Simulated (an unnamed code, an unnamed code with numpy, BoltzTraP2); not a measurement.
# MgO: hole mobility, acoustic against temperature, fitted and tested on a withheld row

System: MgO, 2 Mg and 2 O in the cell, space group P6_3/mmc. Cell as run: a = 3.494, b = 3.494, c = 4.194 Å, angles 90.0, 90.0, 120.0°, 4 atoms. From the study “MgO: polar coupling, polarons and model mobilities”.

Method: DFT PBEsol, scalar-relativistic, plane waves, PAW (unnamed code). Settings shared by all rows: cutoff 420 eV. The relaxation-time mobilities include in-scattering, computed again from the inputs after a first pass without it. The continuum model cannot tell whether a carrier traps itself on a few atoms, as holes do in many halides and oxides. Two models stand side by side: the polaron model dresses the carrier and counts polar modes alone, while the relaxation-time model keeps the bare mass and adds acoustic and impurity scattering, so their mobilities need not agree. Hellwarth's formula also reads low where kT is well under the phonon energy, by about 3kT/2ħω. These are closed-form models on parabolic, isotropic bands, good for trends.

Models at n = N_ionised = 1e16 cm^-3; no intervalley or optical deformation scattering.

Computed values, one withheld:

| temperature (K) | hole mobility, acoustic (cm²/Vs) |
| --- | --- |
| 100 | 5190 |
| 150 | 2830 |
| 200 | 1840 |
| 300 | 1000 |
| 400 | ? |
| 500 | 465 |
| 700 | 281 |

**Question.** What hole mobility, acoustic should the row at temperature = 400 K hold? Fit a suitable law to the other rows.

**Law.** Phonon-limited mobilities often follow a power of the temperature over a limited range, a straight line of ln μ against ln T. Only rows from 200 K up are used. In symbols, ln μ = c0 + c1 ln T, with hole mobility, acoustic in cm²/Vs.

**Fit.** Least squares on 4 rows: the means are 5.94195 for ln T and 6.55143 for ln μ; the sums about the means are Sxx = 0.916402 and Sxy = -1.37448. So c1 = Sxy/Sxx = -1.4999 and c0 = 6.55143 − c1 × 5.94195 = 15.464.

| temperature (K) | ln T | ln μ | computed | fit | computed − fit |
| --- | --- | --- | --- | --- | --- |
| 200 | 5.2983 | 7.5175 | 1840 | 1839.2 | 0.8 |
| 300 | 5.7038 | 6.9078 | 1000 | 1001.1 | -1.1 |
| 500 | 6.2146 | 6.1420 | 465 | 465.3 | -0.3 |
| 700 | 6.5511 | 5.6384 | 281 | 280.9 | 0.1 |

The exponent is c1 = -1.5, so μ goes as T^-1.5 over this range. This recovers the T^(−3/2) law that the deformation-potential formula has built in.

**Prediction.** At temperature = 400 K, ln T = 5.9915, the fit gives ln μ = 6.4773, so the law predicts 650.2 cm²/Vs. The computed value is 649 cm²/Vs, 1.2 below the prediction (0.2 % of it). The row lies between fitted rows, so this is an interpolation.

Wall times in the study that this comes from, which may hold more runs than are used here (PBEsol, MgO, 4 atoms), all on 2 threads of Arm Neoverse N1, shared host:

| program | run | k-mesh | cutoff | dense mesh | runs | wall time |
| --- | --- | --- | --- | --- | --- | --- |
| unnamed code | SCF | 6×6×4 | 420 eV | – | 1 | 0.97 s |
| unnamed code | cell relaxation | 9×9×6 | 420 eV | – | 2 | 4.3 to 13 s each |
| unnamed code | SCF, dense-mesh levels and bands, from a saved state | 9×9×6 | 420 eV | 21×21×14 | 1 | 14 s |
| unnamed code | SCF and states at listed k-points, from a saved state | 9×9×6 | 420 eV | – | 1 | 6.3 s |
| BoltzTraP2 | BoltzTraP2 interpolation and integration | – | – | 21×21×14 | 1 | 7.3 s |
| unnamed code | SCF and states at listed k-points | 6×6×4 | 420 eV | – | 4 | 1.4 to 1.5 s each |
| unnamed code | relaxation of atoms and states at listed k-points | 6×6×4 | 420 eV | – | 2 | 8.5 to 8.8 s each |
| unnamed code | DFPT phonons | 9×9×6 | 420 eV | – | 1 | 2 min |

[Hosts, paths, dates, database ids (printed as entryN), source tags and the programs' standing remarks are cut or masked in the printed files.]
